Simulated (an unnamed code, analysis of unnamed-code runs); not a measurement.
# Charge state 0 of Be_B in BP (F-43m), part 2 of 2

Aim: the structure, spin and electronic states of Be_B in BP (F-43m) with charge 0. The model is a cell of 64 host atoms with 1 B taken out and 1 Be put in.

unnamed code; plane-wave PAW DFT, r2SCAN; relaxation and single points of a defect supercell.

So far: The starting structure; Relaxing the atoms, r2SCAN.

## Step 3: Levels and charges at this geometry

Level of this step: plane-wave PAW DFT, r2SCAN; single point of a neutral defect supercell on the structure relaxed with r2SCAN (unnamed code).

Defect states can disperse in a cell of this size, so the energy is taken again at a 2×2×2 shifted mesh, on the relaxed structure. This run also reports how far each state near the gap is spread, and the spin density at the nuclei.

The sampling is now a 2×2×2 shifted mesh.

Input file q0_M1.point/input.yaml:

```yaml
crystal:
  checkpoint: "../q0_M1.relax_smeared.run"
  host: checkpoint
basis:
  ecutwfc: 500
  xc_grid: 2
hamiltonian:
  xc: r2scan
kpoints:
  mp_grid: { grid: [2, 2, 2], shift: [0.5, 0.5, 0.5] }
magnetization:
  spin_polarized: true
  initial_magnetization: 1
  spin_locking: { lock_magnetization: hard }
scf:
  occupations: { method: fermi_dirac, width: 0.01 }
  max_iter: 80
output:
  forces: true
  eigenvalues: true
  charged_corrections:
    epsilon: 9.3
    static_epsilon: 9.45
    defect_position: [0.5, 0.5, 0.5]
  eigenstates: { localisation: true }
  populations: true
  efg: {}
  band_densities: [{ bands: [v1, v1] }, { bands: [c1, c1] }]
  write_density: true
  write_potential: true
  volumetric_format: npy
  elf: true
checkpoint:
  read: "../q0_M1.relax_smeared.run"
  write: "../q0_M1.point.run"
  compress: false
  write_wavefunctions: false
  write_every: 100000
```

On the command line:

```bash
$ dft run input.yaml --threads 4 --pin off --max-ram 7536MiB --backend cpu --events-out ev --progress --plain --runs-dir out
```

Numbers of over 12 decimals in the logs are rounded to 6 here.

The program printed:

```text
[...]
crystal.checkpoint: the structure is that of <dir>, a `relax` run, at its step 7: its result, under r2scan at a charge of 0 e; 64 atoms read, 0 with a starting moment; crystal.structure_sha256 for this input is
[...]
Crystal: 64 atoms, lattice volume = 746.836 Å³
Basis set: ecut = 500 eV, 18949 PW (Γ), exchange–correlation on 144×144×144 points (8 copies of the dense FFT grid, shifted against one another)
Bands: 192, of which v1, the nominal top of the filled ones, is band 128 counted from 1 (127 counted from 0)
Symmetry: 1 space group operations
[...]
k-points: 4 of 8 (time reversal used)
[...]
Stability of the state it starts from, as read at its close in the collinear treatment: not read, because the mixer in use, unlike msr1, does not test its closes by its own steps (another_mixer); its run was given moments
Starting moments: Σ|m| = 1 μB on 64 of 64 sites; this step starts from the density that it was given
[...]
SCF iter   1: F=—  HF=-29269.114766 eV  |F-HF|=—  |Δ(HF+E_count)|=         —  Δρ=1.95e-3 (↑1.71e-3 ↓1.95e-3)  dr2=1.07e-1  dr2_τ=1.50e-3  dr2_m=2.31e-3  M=1.000 μB ∫|m|=1.069 μB  β_m=1.20  ethr=4.24e-5  ⟨swp⟩=5.1  Hψ=11740  notcnv=0
[...]
spin=Collinear: Resta preconditioning applied to the charge; magnetization (m = ρ↑ − ρ↓) channel mixes plain (no charge-response kernel on spin).
SCF iter   2: F=—  HF=-29269.105379 eV  |F-HF|=—  |Δ(HF+E_count)|=   9.39e-3  Δρ=1.27e-3 (↑1.27e-3 ↓1.26e-3)  dr2=5.50e-2  dr2_τ=9.14e-5  dr2_m=3.07e-5  M=1.000 μB ∫|m|=1.044 μB  β_m=1.20  ethr=4.20e-5  ⟨swp⟩=2.1  Hψ=2049  notcnv=0  κ⁻¹=1.0e0(r=1)
[...]
SCF iter  11: F=-29269.094114 eV  HF=-29269.094114 eV  |F-HF|=3.06e-9  |Δ(HF+E_count)|=   1.85e-9  Δρ=4.90e-7 (↑4.40e-7 ↓4.90e-7)  dr2=5.27e-9  dr2_τ=3.57e-10  dr2_m=6.67e-11  M=1.000 μB ∫|m|=1.037 μB  ethr=4.84e-12  ⟨swp⟩=8.4  Hψ=7208  notcnv=0
SCF 1 converged in 11 iterations: F = -29269.094114 eV  dr2 = 5.27e-9
[...]
this state was not tested for a lower state beside it, because the mixer in use, unlike msr1, does not test its closes by its own steps (another_mixer; see scf.mixing.algorithm and scf.lower_state_search)
SCF converged after 11 iterations
Magnetization: 1.0000 μB (128.0000 up, 127.0000 down)
Absolute magnetization: 1.0376 μB (∫|ρ↑−ρ↓|, with the PAW one-centre terms)
[...]
Per-site moments (μB) at R_I (Å): [(0.00899967, 0.809578), (0.00716472, 0.808459), (0.00865348, 0.808201), [... 61 left out ...]
Free energy (F): -29269.094114 eV
[...]
Internal energy: -29269.088108 eV  (E = F + TS)
E sigma→0 (E₀):  -29269.091111 eV
Entropy (-TS):   -0.006007 eV (-0.094 meV/atom)
Fermi energy:    8.912797 (↑ 10.019358, ↓ 8.879525) eV
[...]
--- Forces (eV/Å), atoms counted from 1 ---
  atom   1  B      0.07084572     0.06988959     0.07006114
  atom   2  B      0.09338335     0.09093331     0.06684482
  [... 5 atoms left out ...]
  atom   8  P     -0.07780368    -0.07437455    -0.12419827
  [... 3 atoms left out ...]
  atom  12  B      0.10284347     0.13963980     0.05805876
  [... 14 atoms left out ...]
  atom  27  B      0.10444429     0.05680120     0.14203772
  [... 3 atoms left out ...]
  atom  31  P     -0.07735026    -0.12670431    -0.07628661
  [... 10 atoms left out ...]
  atom  42  B      0.02072202     0.08389722     0.08350624
  [... 1 atom left out ...]
  atom  44  B      0.08466185     0.02478431     0.08457939
  [... 1 atom left out ...]
  atom  46  P     -0.12236313    -0.12610516    -0.12438127
  [... 6 atoms left out ...]
  atom  53  P     -0.12310512    -0.07295660    -0.07604851
  [... 3 atoms left out ...]
  atom  57  Be     0.08455561     0.08196500     0.08447813
  [... 1 atom left out ...]
  atom  59  B      0.08511705     0.08486120     0.02159437
  [... 5 atoms left out ...]
  max |Σ_I F_I| component: 1.96e-3 eV/Å
--- PAW observables at the nuclei: V_zz in 10²¹ V/m², potentials from the cell's mean, atoms counted from 1 ---
  [... 14 lines on atoms farther from the defect left out ...]
  atom   8  P  V_zz =    -6.251071   η = 0.1564   by run symmetry: allowed
            electrostatic potential = -1495.974789 V   contact ρ = 15990.882561 e/Å³   contact ρ_s (e/Å³): all electrons +0.037912, valence +0.013539
  [... 6 lines on atoms farther from the defect left out ...]
  atom  12  B  V_zz =    -0.207091   η = 0.7516   by run symmetry: allowed
[...]
atom  27  B  V_zz =    -0.205737   η = 0.7567   by run symmetry: allowed
[...]
atom  31  P  V_zz =    -6.225300   η = 0.1588   by run symmetry: allowed
[...]
atom  42  B  V_zz =    -0.189169   η = 0.7766   by run symmetry: allowed
[...]
atom  44  B  V_zz =    -0.187080   η = 0.8023   by run symmetry: allowed
[...]
atom  46  P  V_zz =    -3.982534   η = 0.0036   by run symmetry: allowed
[...]
atom  53  P  V_zz =    -6.258913   η = 0.1554   by run symmetry: allowed
[...]
atom  57  Be V_zz =    +0.182147   η = 0.0183   by run symmetry: allowed
[...]
atom  59  B  V_zz =    -0.188939   η = 0.7841   by run symmetry: allowed
[...]
--- Band table (eV; the first three rows and the last of 8) ---
[...]
[... further k-points left out ...]
--- Löwdin populations: 64 sites ---
  site symbol       q [e]    m [muB]
     0      B      3.6828     0.0146
     1      B      3.6834     0.0118
  [... 5 atoms left out ...]
     7      P      4.7656     0.0314
  [... 3 atoms left out ...]
    11      B      3.6835     0.0149
  [... 14 atoms left out ...]
    26      B      3.6836     0.0150
  [... 3 atoms left out ...]
    30      P      4.7650     0.0322
  [... 10 atoms left out ...]
    41      B      3.6814     0.0193
  [... 1 atom left out ...]
    43      B      3.6813     0.0195
  [... 1 atom left out ...]
    45      P      4.7093     0.0965
  [... 6 atoms left out ...]
    52      P      4.7658     0.0311
  [... 3 atoms left out ...]
    56     Be      0.6075     0.0015
  [... 1 atom left out ...]
    58      B      3.6813     0.0194
  [... 5 atoms left out ...]
  spilling = 0.009667 (of n_electrons = 255.000000)
--- Band densities, each state counted as filled ---
  window                                       electrons  max residual (eV)  cut levels
  bands: [v1, v1]                    1.000000 + 1.000000             3.0e-4           1
  bands: [c1, c1]                    1.000000 + 1.000000             1.4e-4           2
```

Wall time 2.6 min (4 threads of Arm Neoverse V2, shared host); peak memory 4.2 GiB.

In the SCF lines HF is the Harris–Foulkes energy and dr2 the Hartree energy of the density residual, in eV; the loop may stop once dr2 is under the threshold and the program's other checks hold. Hψ counts applications of the Hamiltonian.

Under r2SCAN at a 2×2×2 shifted mesh the largest force component on this structure is 0.15 eV/Å, so it isn't at rest in these settings.

From eigenstates.tsv, first k-point; energies on the run's zero. The participation number counts the atoms that a state is spread over, of 64; bands count from 0.

| spin | band | energy (eV) | occupation | participation | largest share on | share |
| --- | --- | --- | --- | --- | --- | --- |
| down | 121 | 7.734 | 1.00 | 46.9 | B1 | 0.06 |
| down | 122 | 7.976 | 1.00 | 18.1 | P8 | 0.17 |
| down | 123 | 7.995 | 1.00 | 55.2 | B17 | 0.03 |
| down | 124 | 8.214 | 1.00 | 45.0 | P53 | 0.05 |
| down | 125 | 8.305 | 1.00 | 40.6 | P46 | 0.08 |
| down | 126 | 8.861 | 0.86 | 44.5 | P53 | 0.06 |
| down | 127 | 9.045 | 0.00 | 43.1 | P46 | 0.08 |
| down | 128 | 11.122 | 0.00 | 61.0 | B3 | 0.02 |
| down | 129 | 11.147 | 0.00 | 60.9 | P29 | 0.02 |
| down | 130 | 11.205 | 0.00 | 60.2 | B1 | 0.03 |
| down | 131 | 11.635 | 0.00 | 62.6 | P61 | 0.02 |
| up | 122 | 7.923 | 1.00 | 18.7 | P8 | 0.17 |
| up | 123 | 7.962 | 1.00 | 55.2 | B17 | 0.02 |
| up | 124 | 8.176 | 1.00 | 44.3 | P53 | 0.05 |
| up | 125 | 8.222 | 1.00 | 41.8 | P46 | 0.07 |
| up | 126 | 8.827 | 1.00 | 46.7 | P53 | 0.05 |
| up | 127 | 8.946 | 1.00 | 49.2 | P46 | 0.06 |
| up | 128 | 11.105 | 0.00 | 61.0 | B3 | 0.02 |
| up | 129 | 11.134 | 0.00 | 60.9 | P29 | 0.02 |
| up | 130 | 11.190 | 0.00 | 60.3 | P64 | 0.03 |
| up | 131 | 11.614 | 0.00 | 62.6 | P61 | 0.02 |
| up | 132 | 11.645 | 0.00 | 63.0 | P62 | 0.02 |

Valence electrons by atom (Löwdin), nearest atoms first, with the excess over far atoms of the same element, which can also hold differences between inequivalent host sites (the log counts sites from 0):

| atom | distance from the centre (Å) | electrons | excess |
| --- | --- | --- | --- |
| Be57 | 0.02 | 0.607 | - |
| P31 | 2.04 | 4.765 | 0.528 |
| P8 | 2.04 | 4.766 | 0.529 |
| P53 | 2.05 | 4.766 | 0.529 |
| P46 | 2.05 | 4.709 | 0.473 |
| B42 | 3.22 | 3.681 | -0.006 |
| B59 | 3.22 | 3.681 | -0.006 |
| B44 | 3.22 | 3.681 | -0.006 |

The atoms' spheres hold 0.56 of the 1 μB, none over 0.04 μB.

Contact couplings A = (2/3) μ0 ge μB gN μN ρs / (2S h), for each element's most abundant magnetic isotope:

| atom | isotope | distance from the centre (Å) | contact spin density (e/Å³) | A (MHz) |
| --- | --- | --- | --- | --- |
| P46 | 31P | 2.05 | 0.167 | 44.8 |
| P31 | 31P | 2.04 | 0.0394 | 10.6 |
| P8 | 31P | 2.04 | 0.0379 | 10.2 |
| P53 | 31P | 2.05 | 0.0374 | 10.0 |
| P47 | 31P | 4.96 | 0.0291 | 7.8 |
| P48 | 31P | 4.96 | 0.0291 | 7.8 |
| P45 | 31P | 4.96 | 0.0290 | 7.8 |
| P23 | 31P | 3.75 | -0.0110 | -3.0 |
| P21 | 31P | 3.75 | -0.0110 | -2.9 |
| P24 | 31P | 3.75 | -0.0110 | -2.9 |

Spin density in the ac plane at fractional y = 0.500, through the centre, with atoms of B and Be within 0.45 Å of it.

Ten even steps from '_' (-0.03 × 1e-2 e/Å³) to '@' (1.60 × 1e-2 e/Å³), each cell a mean:
```
::::..______________......__________________..==++
--..__________________________________________::==
..____________________________________..::..____..
________............________________..--++--..____
______....::::::::..____________......**##==..____
________..::..::..______________..--::--++::..____
________..::..::..______________..==++::..________
__________......__________....____..--::..________
__________________....__..--==--..____..__________
......____________..::..::**@@##--________________
::::..__________..::--::--%%@@##--________________
....____________..::====::==++--..________________
..________________::++**==::::..______________....
..________________::==**++--::..________________..
____________________::------::..__________________
____________::::..____..........______......______
__________..==**--________________..::::::..______
______..::::::++--..____________..::....::..______
______..==**--....________________..::::::..______
______..--++--..__________________....::....______
________..::..________________________....________
::--::______________________..__________________..
++**--..__________________......______________..::
::++--..____________....__....______________..--::
```
Columns run along a (9.1 Å), rows up along c (9.1 Å). Atoms in or near the plane, at fractional coordinates: B at (0.00, 0.00), B at (0.25, 0.25), B at (0.00, 0.50), B at (0.25, 0.75), B at (0.50, 0.00), B at (0.75, 0.25), Be at (0.50, 0.50), B at (0.75, 0.75).

ELF in the ac plane at fractional y = 0.500, through the centre, with atoms of B and Be within 0.45 Å of it. It is the smooth field of the valence electrons, not physical close to the nuclei.

Values, 13 rows by 16 columns, each cell a mean:
```
0.38 0.68 0.40 0.12 0.09 0.27 0.64 0.52 0.38 0.68 0.40 0.12 0.09 0.27 0.63 0.51
0.46 0.56 0.59 0.54 0.48 0.58 0.58 0.52 0.47 0.57 0.58 0.52 0.48 0.59 0.58 0.51
0.07 0.27 0.65 0.49 0.37 0.67 0.39 0.11 0.07 0.26 0.63 0.50 0.36 0.67 0.41 0.11
0.05 0.23 0.60 0.39 0.26 0.61 0.34 0.09 0.06 0.21 0.57 0.40 0.24 0.62 0.37 0.08
0.35 0.49 0.62 0.61 0.53 0.61 0.60 0.45 0.34 0.55 0.62 0.57 0.55 0.65 0.53 0.40
0.50 0.70 0.44 0.18 0.13 0.37 0.66 0.44 0.29 0.63 0.49 0.18 0.13 0.32 0.65 0.61
0.14 0.60 0.34 0.06 0.04 0.22 0.44 0.11 0.03 0.40 0.34 0.08 0.03 0.20 0.57 0.31
0.57 0.69 0.49 0.28 0.22 0.44 0.71 0.52 0.39 0.71 0.57 0.27 0.23 0.40 0.65 0.65
0.23 0.40 0.65 0.65 0.56 0.65 0.51 0.32 0.25 0.44 0.61 0.62 0.58 0.70 0.49 0.27
0.03 0.20 0.57 0.29 0.15 0.58 0.31 0.06 0.04 0.18 0.55 0.32 0.14 0.58 0.35 0.06
0.14 0.34 0.68 0.60 0.51 0.71 0.45 0.18 0.14 0.33 0.66 0.61 0.50 0.72 0.47 0.18
0.56 0.64 0.53 0.41 0.35 0.48 0.62 0.62 0.56 0.65 0.53 0.39 0.36 0.49 0.61 0.61
0.23 0.62 0.35 0.08 0.05 0.22 0.59 0.39 0.23 0.62 0.36 0.08 0.05 0.22 0.59 0.39
```
Columns run along a (9.1 Å), rows up along c (9.1 Å). Atoms in or near the plane, at fractional coordinates: B at (0.00, 0.00), B at (0.25, 0.25), B at (0.00, 0.50), B at (0.25, 0.75), B at (0.50, 0.00), B at (0.75, 0.25), Be at (0.50, 0.50), B at (0.75, 0.75).

ELF of down spins in the ac plane at fractional y = 0.500, through the centre, with atoms of B and Be within 0.45 Å of it. It is the smooth field of the valence electrons, not physical close to the nuclei.

Values, 13 rows by 16 columns, each cell a mean:
```
0.38 0.68 0.40 0.12 0.09 0.27 0.64 0.52 0.38 0.68 0.40 0.12 0.09 0.27 0.63 0.51
0.46 0.56 0.59 0.54 0.48 0.57 0.58 0.52 0.47 0.57 0.58 0.53 0.48 0.58 0.58 0.51
0.07 0.27 0.64 0.49 0.37 0.67 0.39 0.11 0.07 0.26 0.63 0.51 0.36 0.66 0.41 0.11
0.05 0.23 0.60 0.39 0.26 0.61 0.34 0.09 0.06 0.22 0.57 0.39 0.24 0.63 0.37 0.08
0.35 0.49 0.63 0.61 0.53 0.61 0.60 0.46 0.34 0.54 0.63 0.58 0.55 0.65 0.53 0.40
0.50 0.70 0.44 0.18 0.13 0.37 0.66 0.45 0.28 0.61 0.48 0.18 0.13 0.32 0.65 0.61
0.14 0.60 0.34 0.06 0.04 0.22 0.43 0.11 0.03 0.41 0.35 0.08 0.03 0.20 0.58 0.31
0.57 0.70 0.50 0.29 0.22 0.45 0.71 0.51 0.38 0.72 0.57 0.28 0.23 0.41 0.65 0.65
0.22 0.39 0.65 0.66 0.56 0.65 0.52 0.31 0.24 0.44 0.62 0.62 0.58 0.69 0.49 0.27
0.03 0.20 0.57 0.29 0.15 0.58 0.31 0.06 0.04 0.18 0.55 0.32 0.14 0.58 0.35 0.06
0.14 0.34 0.67 0.60 0.51 0.71 0.45 0.18 0.14 0.33 0.66 0.61 0.50 0.72 0.47 0.18
0.55 0.64 0.54 0.40 0.35 0.48 0.62 0.62 0.56 0.65 0.53 0.40 0.36 0.49 0.61 0.62
0.23 0.62 0.35 0.08 0.05 0.22 0.59 0.39 0.23 0.62 0.35 0.08 0.05 0.22 0.59 0.39
```
Columns run along a (9.1 Å), rows up along c (9.1 Å). Atoms in or near the plane, at fractional coordinates: B at (0.00, 0.00), B at (0.25, 0.25), B at (0.00, 0.50), B at (0.25, 0.75), B at (0.50, 0.00), B at (0.75, 0.25), Be at (0.50, 0.50), B at (0.75, 0.75).

From the caveats of place-levels on the r2SCAN run of this state at a 2×2×2 shifted mesh, each cut to its opening words:

- charge 0 (1 μB): a band-filling correction moves a carrier to the host's band edge, which changes its energy by -0.014 eV
- charge 0 (1 μB): its sublattices stand up to 0.0050 Å off the host's, which by the two runs' forces adds about +0.02 eV to its energy against the host's, and moves the band [...]
- charge 0 (1 μB): its moments are held at its close (magnetization.spin_locking), by a field of 0.033 eV a Bohr magneton, and its energy and levels are of the state that this [...]
- charge 0 (1 μB): flagged: stability check not made

## Step 4: Outcome

- charge: 0
- total moment: 1.00 μB, locked in the input
- energy gained in the first finished relaxation of this state as set up: 2.08 eV, from the randomly displaced start
- largest displacement from the ideal sites: 0.09 Å
- neighbours of Be57: P 2.03, P 2.03, P 2.03, P 2.08, B 3.22, B 3.22, B 3.22, B 3.23, B 3.23, B 3.23, B 3.23, B 3.23, B 3.23, B 3.24 Å
- move of Be57 off its site: 0.02 Å
- states at the filling edge: filled in part

At charge 0 the cell relaxes by 2.08 eV from its start (a figure that depends in part on that start) in its first finished relaxation; after the last one (r2SCAN) atoms stand up to 0.09 Å from the ideal sites. place-levels (r2SCAN) holds charge 0 at 1 μB, and puts (0/−1) at -0.07 eV (with band filling) above the valence top, with a gap of 1.41 eV. The energy fell by 2.077 eV from the randomly displaced start; against the sites as typed, P46 ends farthest off, by 0.09 Å, once the mean shift is taken out. Under r2SCAN at a 2×2×2 shifted mesh, some levels at the filling edge are filled in part, under a smearing of 0.01 eV. Under r2SCAN at a 2×2×2 shifted mesh, the place-levels run that reads this state adds a band-filling term of -0.01 eV, which it does where it finds carriers beyond a band edge of the host. Under r2SCAN the spin or a carrier reads as spread out; as far as it is, those hyperfine couplings shrink as the cell grows and aren't those of a centre alone. What this leaves open: r2SCAN makes the gap too small and tends to spread out bound carriers; force components of up to 0.15 eV/Å remain in a run at the final settings.

[Logs are printed without paths, hosts, clocks, repeated set-up lines and the standing remarks that a program may print on its own settings, such as how far it seeks lower states.]

[Hosts, paths, dates, database ids (printed as entryN), source tags and the programs' standing remarks are cut or masked in the printed files.]

[A defect's name tells the site on which it was built; relaxed atoms can leave that site.]

[For some hosts the program warned that the k-mesh of the response run may be too coarse for force constants and the static dielectric constant; such warnings are not shown here.]
